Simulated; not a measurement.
# Ca_B-H (0) in a 216-atom cell of BN (F-43m), part 3 of 3

Aim: the structure, spin and electronic states of Ca_B-H in BN (F-43m) with charge 0. The model is a cell of 216 host atoms with 1 Ca put on a site of the host and 1 H added.

Plane-wave PAW DFT, LDA; relaxation and single points of a defect supercell.

So far. Step 3 (Single point): Under LDA at the zone centre alone, the highest filled state is spread over 8 of 217 atoms, and the lowest empty one, 3.70 eV above it, is spread over 172 of 217 atoms.

### Step 4. A variation

Level of this step: plane-wave PAW DFT, LDA; relaxation of a defect supercell at fixed charge, one choice changed.

The first relaxation is repeated from undisplaced atoms, with a change in its input.

q0.try0/input.yaml reads:

```yaml
crystal:
  lattice:
    - [10.7416844, 0.0, 0.0]
    - [0.0, 0.0, -10.7416844]
    - [0.0, 10.7416844, 0.0]
  atoms:
    - { symbol: B, position: [0.0, 0.0, 0.0] }
    - { symbol: B, position: [0.0, 0.16666667, 0.16666667] }
    - { symbol: B, position: [0.16666667, 0.0, 0.16666667] }
    - { symbol: B, position: [0.16666667, 0.16666667, 0.0] }
    - { symbol: "N", position: [0.08333333, 0.08333333, 0.25] }
    - { symbol: "N", position: [0.08333333, 0.25, 0.08333333] }
    - { symbol: "N", position: [0.25, 0.08333333, 0.08333333] }
    - { symbol: "N", position: [0.25, 0.25, 0.25] }
    - { symbol: B, position: [0.0, 0.0, 0.33333333] }
    - { symbol: B, position: [0.0, 0.16666667, 0.5] }
    - { symbol: B, position: [0.16666667, 0.0, 0.5] }
    - { symbol: B, position: [0.16666667, 0.16666667, 0.33333333] }
    - { symbol: "N", position: [0.08333333, 0.08333333, 0.58333333] }
    - { symbol: "N", position: [0.08333333, 0.25, 0.41666667] }
    - { symbol: "N", position: [0.25, 0.08333333, 0.41666667] }
    - { symbol: "N", position: [0.25, 0.25, 0.58333333] }
    - { symbol: B, position: [0.0, 0.0, 0.66666667] }
    - { symbol: B, position: [0.0, 0.16666667, 0.83333333] }
    - { symbol: B, position: [0.16666667, 0.0, 0.83333333] }
    - { symbol: B, position: [0.16666667, 0.16666667, 0.66666667] }
    - { symbol: "N", position: [0.08333333, 0.08333333, 0.91666667] }
    - { symbol: "N", position: [0.08333333, 0.25, 0.75] }
    - { symbol: "N", position: [0.25, 0.08333333, 0.75] }
    - { symbol: "N", position: [0.25, 0.25, 0.91666667] }
    - { symbol: B, position: [0.0, 0.33333333, 0.0] }
    - { symbol: B, position: [0.0, 0.5, 0.16666667] }
    - { symbol: B, position: [0.16666667, 0.33333333, 0.16666667] }
    - { symbol: B, position: [0.16666667, 0.5, 0.0] }
    - { symbol: "N", position: [0.08333333, 0.41666667, 0.25] }
    - { symbol: "N", position: [0.08333333, 0.58333333, 0.08333333] }
    - { symbol: "N", position: [0.25, 0.41666667, 0.08333333] }
    - { symbol: "N", position: [0.25, 0.58333333, 0.25] }
    - { symbol: B, position: [0.0, 0.33333333, 0.33333333] }
    - { symbol: B, position: [0.0, 0.5, 0.5] }
    - { symbol: B, position: [0.16666667, 0.33333333, 0.5] }
    - { symbol: B, position: [0.16666667, 0.5, 0.33333333] }
    - { symbol: "N", position: [0.08333333, 0.41666667, 0.58333333] }
    - { symbol: "N", position: [0.08333333, 0.58333333, 0.41666667] }
    - { symbol: "N", position: [0.25, 0.41666667, 0.41666667] }
    - { symbol: "N", position: [0.25, 0.58333333, 0.58333333] }
    - { symbol: B, position: [0.0, 0.33333333, 0.66666667] }
    - { symbol: B, position: [0.0, 0.5, 0.83333333] }
    - { symbol: B, position: [0.16666667, 0.33333333, 0.83333333] }
    - { symbol: B, position: [0.16666667, 0.5, 0.66666667] }
    - { symbol: "N", position: [0.08333333, 0.41666667, 0.91666667] }
    - { symbol: "N", position: [0.08333333, 0.58333333, 0.75] }
    - { symbol: "N", position: [0.25, 0.41666667, 0.75] }
    - { symbol: "N", position: [0.25, 0.58333333, 0.91666667] }
    - { symbol: B, position: [0.0, 0.66666667, 0.0] }
    - { symbol: B, position: [0.0, 0.83333333, 0.16666667] }
    - { symbol: B, position: [0.16666667, 0.66666667, 0.16666667] }
    - { symbol: B, position: [0.16666667, 0.83333333, 0.0] }
    - { symbol: "N", position: [0.08333333, 0.75, 0.25] }
    - { symbol: "N", position: [0.08333333, 0.91666667, 0.08333333] }
    - { symbol: "N", position: [0.25, 0.75, 0.08333333] }
    - { symbol: "N", position: [0.25, 0.91666667, 0.25] }
    - { symbol: B, position: [0.0, 0.66666667, 0.33333333] }
    - { symbol: B, position: [0.0, 0.83333333, 0.5] }
    - { symbol: B, position: [0.16666667, 0.66666667, 0.5] }
    - { symbol: B, position: [0.16666667, 0.83333333, 0.33333333] }
    - { symbol: "N", position: [0.08333333, 0.75, 0.58333333] }
    - { symbol: "N", position: [0.08333333, 0.91666667, 0.41666667] }
    - { symbol: "N", position: [0.25, 0.75, 0.41666667] }
    - { symbol: "N", position: [0.25, 0.91666667, 0.58333333] }
    - { symbol: B, position: [0.0, 0.66666667, 0.66666667] }
    - { symbol: B, position: [0.0, 0.83333333, 0.83333333] }
    - { symbol: B, position: [0.16666667, 0.66666667, 0.83333333] }
    - { symbol: B, position: [0.16666667, 0.83333333, 0.66666667] }
    - { symbol: "N", position: [0.08333333, 0.75, 0.91666667] }
    - { symbol: "N", position: [0.08333333, 0.91666667, 0.75] }
    - { symbol: "N", position: [0.25, 0.75, 0.75] }
    - { symbol: "N", position: [0.25, 0.91666667, 0.91666667] }
    - { symbol: B, position: [0.33333333, 0.0, 0.0] }
    - { symbol: B, position: [0.33333333, 0.16666667, 0.16666667] }
    - { symbol: B, position: [0.5, 0.0, 0.16666667] }
    - { symbol: B, position: [0.5, 0.16666667, 0.0] }
    - { symbol: "N", position: [0.41666667, 0.08333333, 0.25] }
    - { symbol: "N", position: [0.41666667, 0.25, 0.08333333] }
    - { symbol: "N", position: [0.58333333, 0.08333333, 0.08333333] }
    - { symbol: "N", position: [0.58333333, 0.25, 0.25] }
    - { symbol: B, position: [0.33333333, 0.0, 0.33333333] }
    - { symbol: B, position: [0.33333333, 0.16666667, 0.5] }
    - { symbol: B, position: [0.5, 0.0, 0.5] }
    - { symbol: B, position: [0.5, 0.16666667, 0.33333333] }
    - { symbol: "N", position: [0.41666667, 0.08333333, 0.58333333] }
    - { symbol: "N", position: [0.41666667, 0.25, 0.41666667] }
    - { symbol: "N", position: [0.58333333, 0.08333333, 0.41666667] }
    - { symbol: "N", position: [0.58333333, 0.25, 0.58333333] }
    - { symbol: B, position: [0.33333333, 0.0, 0.66666667] }
    - { symbol: B, position: [0.33333333, 0.16666667, 0.83333333] }
    - { symbol: B, position: [0.5, 0.0, 0.83333333] }
    - { symbol: B, position: [0.5, 0.16666667, 0.66666667] }
    - { symbol: "N", position: [0.41666667, 0.08333333, 0.91666667] }
    - { symbol: "N", position: [0.41666667, 0.25, 0.75] }
    - { symbol: "N", position: [0.58333333, 0.08333333, 0.75] }
    - { symbol: "N", position: [0.58333333, 0.25, 0.91666667] }
    - { symbol: B, position: [0.33333333, 0.33333333, 0.0] }
    - { symbol: B, position: [0.33333333, 0.5, 0.16666667] }
    - { symbol: B, position: [0.5, 0.33333333, 0.16666667] }
    - { symbol: B, position: [0.5, 0.5, 0.0] }
    - { symbol: "N", position: [0.41666667, 0.41666667, 0.25] }
    - { symbol: "N", position: [0.41666667, 0.58333333, 0.08333333] }
    - { symbol: "N", position: [0.58333333, 0.41666667, 0.08333333] }
    - { symbol: "N", position: [0.58333333, 0.58333333, 0.25] }
    - { symbol: B, position: [0.33333333, 0.33333333, 0.33333333] }
    - { symbol: B, position: [0.33333333, 0.5, 0.5] }
    - { symbol: B, position: [0.5, 0.33333333, 0.5] }
    - { symbol: B, position: [0.5, 0.5, 0.33333333] }
    - { symbol: "N", position: [0.41666667, 0.41666667, 0.58333333] }
    - { symbol: "N", position: [0.41666667, 0.58333333, 0.41666667] }
    - { symbol: "N", position: [0.58333333, 0.41666667, 0.41666667] }
    - { symbol: "N", position: [0.58333333, 0.58333333, 0.58333333] }
    - { symbol: B, position: [0.33333333, 0.33333333, 0.66666667] }
    - { symbol: B, position: [0.33333333, 0.5, 0.83333333] }
    - { symbol: B, position: [0.5, 0.33333333, 0.83333333] }
    - { symbol: Ca, position: [0.5, 0.5, 0.66666667] }
    - { symbol: "N", position: [0.41666667, 0.41666667, 0.91666667] }
    - { symbol: "N", position: [0.41666667, 0.58333333, 0.75] }
    - { symbol: "N", position: [0.58333333, 0.41666667, 0.75] }
    - { symbol: "N", position: [0.58333333, 0.58333333, 0.91666667] }
    - { symbol: B, position: [0.33333333, 0.66666667, 0.0] }
    - { symbol: B, position: [0.33333333, 0.83333333, 0.16666667] }
    - { symbol: B, position: [0.5, 0.66666667, 0.16666667] }
    - { symbol: B, position: [0.5, 0.83333333, 0.0] }
    - { symbol: "N", position: [0.41666667, 0.75, 0.25] }
    - { symbol: "N", position: [0.41666667, 0.91666667, 0.08333333] }
    - { symbol: "N", position: [0.58333333, 0.75, 0.08333333] }
    - { symbol: "N", position: [0.58333333, 0.91666667, 0.25] }
    - { symbol: B, position: [0.33333333, 0.66666667, 0.33333333] }
    - { symbol: B, position: [0.33333333, 0.83333333, 0.5] }
    - { symbol: B, position: [0.5, 0.66666667, 0.5] }
    - { symbol: B, position: [0.5, 0.83333333, 0.33333333] }
    - { symbol: "N", position: [0.41666667, 0.75, 0.58333333] }
    - { symbol: "N", position: [0.41666667, 0.91666667, 0.41666667] }
    - { symbol: "N", position: [0.58333333, 0.75, 0.41666667] }
    - { symbol: "N", position: [0.58333333, 0.91666667, 0.58333333] }
    - { symbol: B, position: [0.33333333, 0.66666667, 0.66666667] }
    - { symbol: B, position: [0.33333333, 0.83333333, 0.83333333] }
    - { symbol: B, position: [0.5, 0.66666667, 0.83333333] }
    - { symbol: B, position: [0.5, 0.83333333, 0.66666667] }
    - { symbol: "N", position: [0.41666667, 0.75, 0.91666667] }
    - { symbol: "N", position: [0.41666667, 0.91666667, 0.75] }
    - { symbol: "N", position: [0.58333333, 0.75, 0.75] }
    - { symbol: "N", position: [0.58333333, 0.91666667, 0.91666667] }
    - { symbol: B, position: [0.66666667, 0.0, 0.0] }
    - { symbol: B, position: [0.66666667, 0.16666667, 0.16666667] }
    - { symbol: B, position: [0.83333333, 0.0, 0.16666667] }
    - { symbol: B, position: [0.83333333, 0.16666667, 0.0] }
    - { symbol: "N", position: [0.75, 0.08333333, 0.25] }
    - { symbol: "N", position: [0.75, 0.25, 0.08333333] }
    - { symbol: "N", position: [0.91666667, 0.08333333, 0.08333333] }
    - { symbol: "N", position: [0.91666667, 0.25, 0.25] }
    - { symbol: B, position: [0.66666667, 0.0, 0.33333333] }
    - { symbol: B, position: [0.66666667, 0.16666667, 0.5] }
    - { symbol: B, position: [0.83333333, 0.0, 0.5] }
    - { symbol: B, position: [0.83333333, 0.16666667, 0.33333333] }
    - { symbol: "N", position: [0.75, 0.08333333, 0.58333333] }
    - { symbol: "N", position: [0.75, 0.25, 0.41666667] }
    - { symbol: "N", position: [0.91666667, 0.08333333, 0.41666667] }
    - { symbol: "N", position: [0.91666667, 0.25, 0.58333333] }
    - { symbol: B, position: [0.66666667, 0.0, 0.66666667] }
    - { symbol: B, position: [0.66666667, 0.16666667, 0.83333333] }
    - { symbol: B, position: [0.83333333, 0.0, 0.83333333] }
    - { symbol: B, position: [0.83333333, 0.16666667, 0.66666667] }
    - { symbol: "N", position: [0.75, 0.08333333, 0.91666667] }
    - { symbol: "N", position: [0.75, 0.25, 0.75] }
    - { symbol: "N", position: [0.91666667, 0.08333333, 0.75] }
    - { symbol: "N", position: [0.91666667, 0.25, 0.91666667] }
    - { symbol: B, position: [0.66666667, 0.33333333, 0.0] }
    - { symbol: B, position: [0.66666667, 0.5, 0.16666667] }
    - { symbol: B, position: [0.83333333, 0.33333333, 0.16666667] }
    - { symbol: B, position: [0.83333333, 0.5, 0.0] }
    - { symbol: "N", position: [0.75, 0.41666667, 0.25] }
    - { symbol: "N", position: [0.75, 0.58333333, 0.08333333] }
    - { symbol: "N", position: [0.91666667, 0.41666667, 0.08333333] }
    - { symbol: "N", position: [0.91666667, 0.58333333, 0.25] }
    - { symbol: B, position: [0.66666667, 0.33333333, 0.33333333] }
    - { symbol: B, position: [0.66666667, 0.5, 0.5] }
    - { symbol: B, position: [0.83333333, 0.33333333, 0.5] }
    - { symbol: B, position: [0.83333333, 0.5, 0.33333333] }
    - { symbol: "N", position: [0.75, 0.41666667, 0.58333333] }
    - { symbol: "N", position: [0.75, 0.58333333, 0.41666667] }
    - { symbol: "N", position: [0.91666667, 0.41666667, 0.41666667] }
    - { symbol: "N", position: [0.91666667, 0.58333333, 0.58333333] }
    - { symbol: B, position: [0.66666667, 0.33333333, 0.66666667] }
    - { symbol: B, position: [0.66666667, 0.5, 0.83333333] }
    - { symbol: B, position: [0.83333333, 0.33333333, 0.83333333] }
    - { symbol: B, position: [0.83333333, 0.5, 0.66666667] }
    - { symbol: "N", position: [0.75, 0.41666667, 0.91666667] }
    - { symbol: "N", position: [0.75, 0.58333333, 0.75] }
    - { symbol: "N", position: [0.91666667, 0.41666667, 0.75] }
    - { symbol: "N", position: [0.91666667, 0.58333333, 0.91666667] }
    - { symbol: B, position: [0.66666667, 0.66666667, 0.0] }
    - { symbol: B, position: [0.66666667, 0.83333333, 0.16666667] }
    - { symbol: B, position: [0.83333333, 0.66666667, 0.16666667] }
    - { symbol: B, position: [0.83333333, 0.83333333, 0.0] }
    - { symbol: "N", position: [0.75, 0.75, 0.25] }
    - { symbol: "N", position: [0.75, 0.91666667, 0.08333333] }
    - { symbol: "N", position: [0.91666667, 0.75, 0.08333333] }
    - { symbol: "N", position: [0.91666667, 0.91666667, 0.25] }
    - { symbol: B, position: [0.66666667, 0.66666667, 0.33333333] }
    - { symbol: B, position: [0.66666667, 0.83333333, 0.5] }
    - { symbol: B, position: [0.83333333, 0.66666667, 0.5] }
    - { symbol: B, position: [0.83333333, 0.83333333, 0.33333333] }
    - { symbol: "N", position: [0.75, 0.75, 0.58333333] }
    - { symbol: "N", position: [0.75, 0.91666667, 0.41666667] }
    - { symbol: "N", position: [0.91666667, 0.75, 0.41666667] }
    - { symbol: "N", position: [0.91666667, 0.91666667, 0.58333333] }
    - { symbol: B, position: [0.66666667, 0.66666667, 0.66666667] }
    - { symbol: B, position: [0.66666667, 0.83333333, 0.83333333] }
    - { symbol: B, position: [0.83333333, 0.66666667, 0.83333333] }
    - { symbol: B, position: [0.83333333, 0.83333333, 0.66666667] }
    - { symbol: "N", position: [0.75, 0.75, 0.91666667] }
    - { symbol: "N", position: [0.75, 0.91666667, 0.75] }
    - { symbol: "N", position: [0.91666667, 0.75, 0.75] }
    - { symbol: "N", position: [0.91666667, 0.91666667, 0.91666667] }
    - { symbol: H, position: [0.361693, 0.361693, 0.52836] }
  host:
    repeats: [3, 3, 3]
    atoms:
      - { symbol: B, position: [0.0, 0.0, 0.0] }
      - { symbol: B, position: [0.0, 0.5, 0.5] }
      # ... 6 more atoms of the perfect host
basis:
  ecutwfc: 420
  xc_grid: 2
hamiltonian:
  xc: lda
kpoints:
  mp_grid: { grid: [1, 1, 1] }
scf:
  occupations: { method: fermi_dirac, width: 0.01 }
  max_iter: 80
output:
  forces: true
  charged_corrections:
    epsilon: 4.61
    static_epsilon: 6.79
    defect_position: [0.5, 0.5, 0.666667]
relax:
  f_tol: 0.01
  max_steps: 40
  escape_saddle: false
```

The run is started by

```sh
dft run input.yaml --threads 8 --pin off --max-ram 14131MiB --backend cpu --events-out ev --progress --plain --runs-dir out
```

Numbers of over 12 decimals in the logs are rounded to 6 here.

Log:

```text
[...]
Crystal: 217 atoms, lattice volume = 1239.416 Å³
Basis set: ecut = 420 eV, 24207 PW (Γ), exchange–correlation on 144×144×144 points (8 copies of the dense FFT grid, shifted against one another)
Bands: 653, of which v1, the nominal top of the filled ones, is band 436 counted from 1 (435 counted from 0)
Symmetry: 6 space group operations
[...]
k-points: 1
[...]
SCF iter   1: F=—  HF=-58468.412947 eV  |F-HF|=—  |Δ(HF+E_count)|=         —  Δρ=1.24e-2  dr2=2.68e0  ethr=1.77e-3  ⟨swp⟩=7.0  Hψ=2636  notcnv=0  defer=164
[...]
SCF iter   7: F=-58467.662130 eV  HF=-58467.662130 eV  |F-HF|=4.20e-7  |Δ(HF+E_count)|=   3.72e-7  Δρ=7.82e-6  dr2=5.79e-7  ethr=2.87e-10  ⟨swp⟩=4.0  Hψ=1855  notcnv=0
SCF 1 converged in 7 iterations: F = -58467.662130 eV  dr2 = 5.79e-7
[...]
relax step   1: F+E_penalty+E_count = -58467.66213007 eV  Δ(F+E_penalty+E_count) = +0.000e0 eV  max|allowed force component| = 1.329e1 eV/Å  Δτ_max = 0.0000 Å  (7 SCF iters, dr2 threshold 2.50e-6 eV, accepted)
[...]
relax step   2: F+E_penalty+E_count = -58480.15147580 eV  Δ(F+E_penalty+E_count) = -1.249e1 eV  max|allowed force component| = 7.237e0 eV/Å  Δτ_max = 0.1892 Å  (6 SCF iters, dr2 threshold 1.00e-4 eV, accepted)
[...]
relax step   5: F+E_penalty+E_count = -58485.09166536 eV  Δ(F+E_penalty+E_count) = -4.291e-2 eV  max|allowed force component| = 1.701e-1 eV/Å  Δτ_max = 0.0582 Å  (5 SCF iters, dr2 threshold 4.35e-6 eV, accepted)
[...]
relax step   8: F+E_penalty+E_count = -58485.09675216 eV  Δ(F+E_penalty+E_count) = -5.661e-8 eV  max|allowed force component| = 7.120e-3 eV/Å  Δτ_max = 0.0000 Å  (2 SCF iters, accepted)
NSCF: frozen V_eff on 1 k-points
[...]
SCF converged after 2 iterations
Free energy (F): -58485.096752 eV
[...]
Internal energy: -58485.096752 eV  (E = F + TS)
E sigma→0 (E₀):  -58485.096752 eV
Fermi energy:    13.934597 eV
[...]
--- Forces (eV/Å), atoms counted from 1 ---
  atom   1  B      0.00010298    -0.00048141    -0.00010298
  atom   2  B     -0.00039411    -0.00039411    -0.00056117
  [... 104 atoms left out ...]
  atom 107  B     -0.00315490     0.00295351    -0.00295351
  [... 1 atom left out ...]
  atom 109  N      0.00506927     0.00506927    -0.00506927
  [... 2 atoms left out ...]
  atom 112  N      0.00369613    -0.00224288    -0.00369613
  [... 3 atoms left out ...]
  atom 116  Ca    -0.00244832    -0.00244832     0.00244832
  [... 1 atom left out ...]
  atom 118  N     -0.00224288     0.00369613    -0.00369613
  atom 119  N      0.00369613     0.00369613     0.00224288
  [... 11 atoms left out ...]
  atom 131  B     -0.00292146    -0.00389962     0.00482655
  [... 46 atoms left out ...]
  atom 178  B     -0.00482655    -0.00389962     0.00292146
  [... 6 atoms left out ...]
  atom 185  B     -0.00482655    -0.00292146     0.00389962
  [... 23 atoms left out ...]
  atom 209  B      0.00059888    -0.00011531    -0.00059888
  [... 8 atoms left out ...]
  max |Σ_I F_I| component: 1.14e-4 eV/Å
--- Band table (eV) ---
[...]
--- Relaxed structure (8 steps of the walk, 8 accepted, 0 SCFs on fresh bases) ---
  F+E_penalty+E_count = -58485.09675216 eV   max|allowed force component| = 7.120e-3 eV/Å
  atoms:
    - { symbol: B, position: [8.471822464798649e-5, 8.471822464798634e-5, 0.000433] }
    - { symbol: B, position: [7.49336847561808e-5, 0.166623, 0.166742] }
[...]
- { symbol: B, position: [0.503182, 0.326031, 0.492698] }
    [... 1 atom left out ...]
    - { symbol: N, position: [0.388783, 0.388783, 0.555450] }
[...]
- { symbol: N, position: [0.603164, 0.603164, 0.565446] }
[...]
- { symbol: Ca, position: [0.493241, 0.493241, 0.659908] }
    [... 1 atom left out ...]
    - { symbol: N, position: [0.398779, 0.603164, 0.769831] }
    - { symbol: N, position: [0.603164, 0.398779, 0.769831] }
[...]
- { symbol: B, position: [0.505188, 0.671914, 0.497105] }
    [... 46 atoms left out ...]
    - { symbol: B, position: [0.671914, 0.505188, 0.497105] }
    [... 6 atoms left out ...]
    - { symbol: B, position: [0.671914, 0.330439, 0.671854] }
    [... 23 atoms left out ...]
    - { symbol: B, position: [0.670977, 0.670977, 0.663897] }
    [... 8 atoms left out ...]
```

The job ended after 74 s (8 threads of Arm Neoverse V2, shared host; peak memory 2.4 GiB).

The change under test: symmetric start. Keys that steer the run, such as step limits, occupations and the start, can differ too, as the input shows.

Step by step:

```
step  energy less that of the first step (eV)  largest force component (eV/Å)
   1                                   0.0000                         13.2864
   2                                 -12.4893                          7.2372
   3                                 -17.1346                          1.3097
   4                                 -17.3866                          0.2638
   5                                 -17.4295                          0.1701
   6                                 -17.4340                          0.0619
   7                                 -17.4346                          0.0071
   8                                 -17.4346                          0.0071
```

Forces are held to the 6 operations that the run works with; a distortion that breaks them can't arise in this run.

The atoms that moved most (Å):

```
 atom      dx      dy      dz  length
 N109  -0.300  -0.300   0.300   0.519
 H217  -0.279  -0.279   0.279   0.483
 N118  -0.192   0.213  -0.213   0.357
 N119   0.213   0.213   0.192   0.357
 N112   0.213  -0.192  -0.213   0.357
Ca116  -0.073  -0.073   0.073   0.126
 B113  -0.078   0.034   0.078   0.116
 B107   0.034  -0.078   0.078   0.116
```

With the change (symmetric start) the relaxation ends 0.000 eV above the first, level with it.

From the caveats of place-levels on the LDA run of this state at the zone centre alone, each cut to its opening words:

- charge 0: its only k-point is the zone centre, where a defect's energies can be off by tenths of an eV or more

The relaxation ends 80 meV an atom lower, with a largest force component of 0.0071 eV/Å.

### Step 5. What came out

```yaml
charge: 0
total_moment: none, the run has no spin polarisation
energy_gained_in_the_first_finished_relaxation_of_this_state_as_set_up: 29.67 eV, from the start as set up
largest_displacement_from_the_places_given_at_the_start: 0.52 Å
atoms_nearest_to_the_centre: Ca 0.13, N 1.91, N 1.91, N 1.91, N 2.07, B 2.59, B 2.59, B 2.59, B 2.60, B 2.60, B 2.60, B 2.60, B 2.60, B 2.60 Å
highest_filled_state_at_the_first_k_point: spread over 8 of 217 atoms
lowest_empty_state_at_the_first_k_point: 3.70 eV above it, spread over 172 of 217 atoms
```

**Reading.** At charge 0 the cell relaxes by 29.67 eV from its start (a figure that depends in part on that start) in its first finished relaxation; after the last one (LDA) atoms stand up to 0.52 Å from the places given at the start; at the first k-point the highest filled state is spread over 8 of 217 atoms and the lowest empty one lies 3.70 eV above it. place-levels (LDA) holds charge 0 at 0 μB. The energy fell by 29.672 eV from the randomly displaced start; against the sites as typed, N109 ends farthest off, by 0.52 Å, once the mean shift is taken out. With the change (symmetric start) the relaxation ends 0.000 eV above the first, level with it. What this leaves open: LDA makes the gap too small and tends to spread out bound carriers.

[Logs are printed without paths, hosts, clocks, repeated set-up lines and the standing remarks that a program may print on its own settings, such as how far it seeks lower states.]

[Hosts, paths, dates, database ids (printed as entryN), source tags and the programs' standing remarks are cut or masked in the printed files.]

[A defect's name tells the site on which it was built; relaxed atoms can leave that site.]

[For some hosts the program warned that the k-mesh of the response run may be too coarse for force constants and the static dielectric constant; such warnings are not shown here.]
